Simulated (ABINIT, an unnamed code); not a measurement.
An input for ABINIT 10.8.3.22 (patched build) (InP (F-43m)):

```
acell 3*1.0 Angstrom
rprim 
  -0.000000000000 2.930500000000 2.930500000000
  2.930500000000 -0.000000000000 2.930500000000
  2.930500000000 2.930500000000 -0.000000000000
ntypat 2
znucl 49 15
natom 2
typat 1 2
xred 
  0.000000000000 0.000000000000 0.000000000000
  0.250000000000 0.250000000000 0.250000000000
pp_dirpath "pseudos"
pseudos "In.upf, P.upf"
ecut 31
ngkpt 4 4 4
nshiftk 1
shiftk 0 0 0
kptopt 1
chksymbreak 0
istwfk *1
occopt 1
irdwfk 1
optdriver 99
bs_calctype 1
mbpt_sciss 0.324 eV
bs_loband 7
nband 13
bs_exchange_term 1
bs_coulomb_term 21
bs_coupling 0
bs_algorithm 2
bs_freq_mesh 0 7 0.05 eV
zcut 0.15 eV
ecuteps 3.6
ecutwfn 15.5
inclvkb 2
mdf_epsinf 10.91
irdden 1
bs_haydock_niter 300
bs_haydock_tol -0.02 0
indata_prefix "in"
outdata_prefix "out"
tmpdata_prefix "tmp"
```

The database entry behind the starting cell differs from later determinations by our own check (0.1 to 0.3 % short, probably kX units), so it need not match the best structure at ambient conditions.

```sh
abinit run.abi > log
```

How long will it take on 1 MPI rank of Arm Neoverse V2, shared host, and how much memory?

It took 39 s; on shared hardware allow 20 s to 79 s. Peak host memory was 0.09 GiB.

The kernel grows as the square of the matrix size, and full diagonalisation as its cube.

[Paths, hosts, dates, memory and timing lines, banners, echoed tables and standing remarks are left out of the program output.]

[Logs are printed without paths, hosts, clocks, repeated set-up lines and the standing remarks that a program may print on its own settings, such as how far it seeks lower states.]

[Runs of the session that timed out or met a known fault of the program may be left out.]

[Hosts, paths, dates, database ids (printed as entryN), source tags and the programs' standing remarks are cut or masked in the printed files.]

[G0W0 gaps are taken among the corrected bands and points alone; a level outside them can change the order at an edge.]

[Where the unnamed code stands beside ABINIT at settings called matched, ABINIT's density can come from a denser mesh and the files from another edition; pairs whose starting gaps differed by over 0.03 eV were left out, so agreement reads better than it is.]
